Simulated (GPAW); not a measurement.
Consider CuAgO2 (Pmmm).

```cif
data_structure
_symmetry_space_group_name_H-M 'P 1'
_symmetry_Int_Tables_number 1
_cell_length_a 4.3796
_cell_length_b 6.3603
_cell_length_c 6.0941
_cell_angle_alpha 41.107
_cell_angle_beta 72.710
_cell_angle_gamma 66.183
_cell_volume 102.10
loop_
_atom_site_label
_atom_site_type_symbol
_atom_site_fract_x
_atom_site_fract_y
_atom_site_fract_z
_atom_site_occupancy
Ag1 Ag 0.00000 0.00000 0.00000 1
Ag2 Ag 0.50000 0.50000 0.50000 1
Cu3 Cu 0.25000 0.25000 0.25000 1
Cu4 Cu 0.75000 0.75000 0.75000 1
O5 O 0.88542 0.61458 0.11458 1
O6 O 0.38542 0.11458 0.61458 1
O7 O 0.11458 0.38542 0.88542 1
O8 O 0.61458 0.88542 0.38542 1
```

Absorber: atom 3, with 4 O at 1.88 Å (square planar, site symmetry mmm). Method: GPAW, LDA, excited-electron core hole (neutral cell), 16-atom cell with 5.6 Å between holes, 3×3×3 k points, dipole transitions, Gaussian full width 1.55 eV up to 4 eV, rising linearly to 3.5 eV at 25 eV.

**Question.** Predict the near-edge structure at the Cu K edge.

Main maxima up to 30 eV above the zero (height): 4.6 eV (0.79), 11.2 eV (1.54), 16.8 eV (2.11), 23.6 eV (1.41) and 29.6 eV (1.16). A K edge sees empty p states on the absorber. The total-energy difference is 8960.85 eV. The tabulated edge of the element is 8979 eV. The functional leaves an error in such absolute values: in the free atom LDA prices this hole 18.3 eV below PBE (computed apart), and PBE is itself good to a few eV.

The Cu K spectrum (energy from the lowest empty level; intensity scaled to a mean of 1 over the first 20 eV; polarised curves are means over the symmetry-equivalent atoms):

```tsv
E (eV)	isotropic	ε ∥ x	ε ∥ y	ε ∥ z
-2.0	0.00	0.00	0.00	0.00
-1.5	0.00	0.00	0.00	0.00
-1.0	0.00	0.00	0.00	0.01
-0.5	0.01	0.02	0.01	0.02
0.0	0.02	0.03	0.01	0.03
0.5	0.03	0.03	0.01	0.03
1.0	0.02	0.03	0.01	0.02
1.5	0.02	0.02	0.03	0.02
2.0	0.05	0.03	0.10	0.02
2.5	0.12	0.05	0.29	0.03
3.0	0.26	0.08	0.66	0.05
3.5	0.48	0.08	1.30	0.07
4.0	0.70	0.06	1.97	0.08
4.5	0.79	0.03	2.26	0.07
5.0	0.71	0.02	2.06	0.06
5.5	0.54	0.02	1.54	0.06
6.0	0.37	0.04	1.00	0.07
6.5	0.25	0.06	0.59	0.10
7.0	0.21	0.08	0.40	0.16
7.5	0.24	0.10	0.40	0.23
8.0	0.32	0.14	0.55	0.28
8.5	0.45	0.20	0.83	0.31
9.0	0.62	0.26	1.28	0.32
9.5	0.86	0.30	1.94	0.34
10.0	1.13	0.30	2.72	0.38
10.5	1.38	0.29	3.35	0.52
11.0	1.53	0.30	3.51	0.78
11.5	1.52	0.33	3.04	1.18
12.0	1.42	0.39	2.22	1.65
12.5	1.34	0.48	1.44	2.12
13.0	1.34	0.62	0.91	2.49
13.5	1.40	0.86	0.67	2.68
14.0	1.48	1.23	0.56	2.65
14.5	1.56	1.76	0.51	2.43
15.0	1.67	2.43	0.46	2.13
15.5	1.82	3.18	0.43	1.85
16.0	1.98	3.86	0.41	1.66
16.5	2.08	4.29	0.40	1.56
17.0	2.10	4.36	0.42	1.53
17.5	2.01	4.05	0.44	1.54
18.0	1.85	3.49	0.48	1.59
18.5	1.67	2.83	0.53	1.65
19.0	1.50	2.19	0.58	1.72
19.5	1.35	1.67	0.63	1.76
20.0	1.24	1.29	0.68	1.76
20.5	1.17	1.07	0.74	1.70
21.0	1.15	0.98	0.81	1.65
21.5	1.17	0.97	0.90	1.65
22.0	1.24	1.01	0.99	1.70
22.5	1.31	1.07	1.09	1.79
23.0	1.38	1.11	1.17	1.84
23.5	1.40	1.15	1.24	1.83
24.0	1.39	1.17	1.29	1.72
24.5	1.35	1.19	1.32	1.55
25.0	1.29	1.21	1.32	1.34
25.5	1.22	1.22	1.30	1.15
26.0	1.17	1.23	1.28	1.00
26.5	1.12	1.22	1.26	0.89
27.0	1.10	1.22	1.26	0.83
27.5	1.10	1.21	1.29	0.80
28.0	1.11	1.21	1.34	0.79
28.5	1.13	1.21	1.39	0.80
29.0	1.15	1.20	1.43	0.82
29.5	1.16	1.19	1.44	0.84
30.0	1.15	1.16	1.43	0.87
30.5	1.15	1.14	1.41	0.89
31.0	1.15	1.15	1.37	0.93
31.5	1.15	1.17	1.32	0.96
32.0	1.15	1.21	1.26	0.98
```

The hole lies in one spin channel, while the script sums the empty states of both and takes the lower zero; where the two channels are split, this blurs and shifts the curve. The script folds with a Gaussian, whereas the core hole's own line is a Lorentzian, so the onset is too steep and the first peak too high. The unit cell's mesh shows no gap over 0.35 eV. That is right for a metallic compound; for a small-gap or correlated insulator it would be the fault of the functional or of the assumed magnetic order, and the hole would be screened too well. The starting moments shrank to 0.00 μB or less, so this is hardly a magnetic state. The holes are only 5.6 Å apart, so the shape is probably not converged with cell size; no larger cell was run here. The mesh is coarse (0.37 Å⁻¹ between points), so small maxima may be mesh ripples. Lifetime broadening is put in by hand, and intensities beyond about 20 eV depend on it and on the partial waves. The structure is a computed Materials Project entry and may be a hypothetical form.

Wall times of the underlying runs (GPAW, LDA, spin-polarised, CuAgO2, cutoff 500 eV), all on 2 MPI ranks of Arm Neoverse V1, shared host:

| run | atoms | k-mesh | spectrum's k-mesh | empty bands | core hole | wall time |
| --- | --- | --- | --- | --- | --- | --- |
| SCF | 8 | 4×4×4 | – | – | – | 3.3 min |
| core-level spectrum | 16 | 3×3×3 | 3×3×3 | 124 | XCH | 9.9 min |

[Banner, clock and machine lines of the logs are left out without a mark of their own.]

[Logs are printed without paths, hosts, clocks, repeated set-up lines and the standing remarks that a program may print on its own settings, such as how far it seeks lower states.]

[Hosts, paths, dates, database ids (printed as entryN), source tags and the programs' standing remarks are cut or masked in the printed files.]

[Lists of maxima count a maximum above −3 eV only where it reaches 4 % of the highest in the window and stands out from its surroundings by 2 % of it (1.5 % where it reaches 55 %); shoulders and weaker maxima are passed over, and of the rest the first, up to two pre-edge ones and the few strongest are named.]
